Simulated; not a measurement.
# LiF (Griceite, Fm-3m): gap on mesh against volume, fitted and tested on a withheld row

System: LiF (Griceite, Fm-3m), 1 Li and 1 F in the cell. From the study “LiF (Griceite, Fm-3m): zone-centre modes under pressure”.

Method: DFT LDA, scalar-relativistic, plane waves, PAW; PAW set soft_1. Settings shared by all rows: cutoff 420 eV. The PAW files were made for PBE; the program adapts parts of them to the functional of the run, but their partial waves stay those of PBE, an approximation that was not tested in this session. Only the zone centre was solved, so an instability at another wavevector cannot show here.

Each row is one cell with its response, relaxed at fixed volume as far as symmetry leaves anything free; energies are extrapolated to zero smearing, and E0 is that at rest; shape and atoms are relaxed in each cell where symmetry leaves them free.

Results; the value marked ? is withheld:

```tsv
volume (Å³/atom)	gap on mesh (eV)
6.7107	10.849
6.8598	10.598
7.0089	10.359
7.1581	10.132
7.3072	?
7.3818	9.811
7.4563	9.709
7.6054	9.512
7.7546	9.323
7.9037	9.142
```

Q: Choose a law, fit it, and give the withheld gap on mesh (volume = 7.3072 Å³/atom).

**Law.** While the same band edges bound the gap, it moves smoothly with the deformation; a parabola in u = ln(V/7.3818) holds the slope and its change. In symbols, E_g = c0 + c1 u + c2 u², with gap on mesh in eV.

**Fit.** Least squares on 9 rows gives c0 = 9.81083, c1 = -10.241 and c2 = 6.75717.

```tsv
volume (Å³/atom)	u	computed	fit	computed − fit
6.7107	-0.095314	10.849	10.8483	0.0007
6.8598	-0.073339	10.598	10.5982	-0.0002
7.0089	-0.051837	10.359	10.3598	-0.0008
7.1581	-0.030773	10.132	10.1324	-0.0004
7.3818	0	9.811	9.8108	0.0002
7.4563	0.010042	9.709	9.7087	0.0003
7.6054	0.029841	9.512	9.5112	0.0008
7.7546	0.049269	9.323	9.3227	0.0003
7.9037	0.068313	9.142	9.1428	-0.0008
```

The slope at u = 0 is -10.2 eV per unit of ln V, the volume deformation potential of the gap.

**Prediction.** At volume = 7.3072 Å³/atom, u = -0.010157, so the law predicts 9.9155 eV. The computed value is 9.915 eV, within one unit of its last digit of the prediction. The row lies between fitted rows, so this is an interpolation. The miss is of the size of the rounding of the printed values.

Wall times in the study that this comes from, which may hold more runs than are used here (LDA, LiF, 2 atoms, cutoff 420 eV), all on 4 threads of AMD EPYC 7B13 (Zen 3), shared host:

| run | k-mesh | runs | wall time |
| --- | --- | --- | --- |
| cell relaxation | 10×10×10 | 2 | 0.56 to 1.6 s each |
| cell relaxation | 12×12×12 | 1 | 0.95 s |
| DFPT phonons and Raman tensors | 12×12×12 | 1 | 30 s |
| SCF | 12×12×12 | 9 | 0.29 to 0.33 s each |
| DFPT phonons | 12×12×12 | 9 | 2.8 to 4.1 s each |

[Logs are printed without paths, hosts, clocks, repeated set-up lines and the standing remarks that a program may print on its own settings, such as how far it seeks lower states.]

[Hosts, paths, dates, database ids (printed as entryN), source tags and the programs' standing remarks are cut or masked in the printed files.]
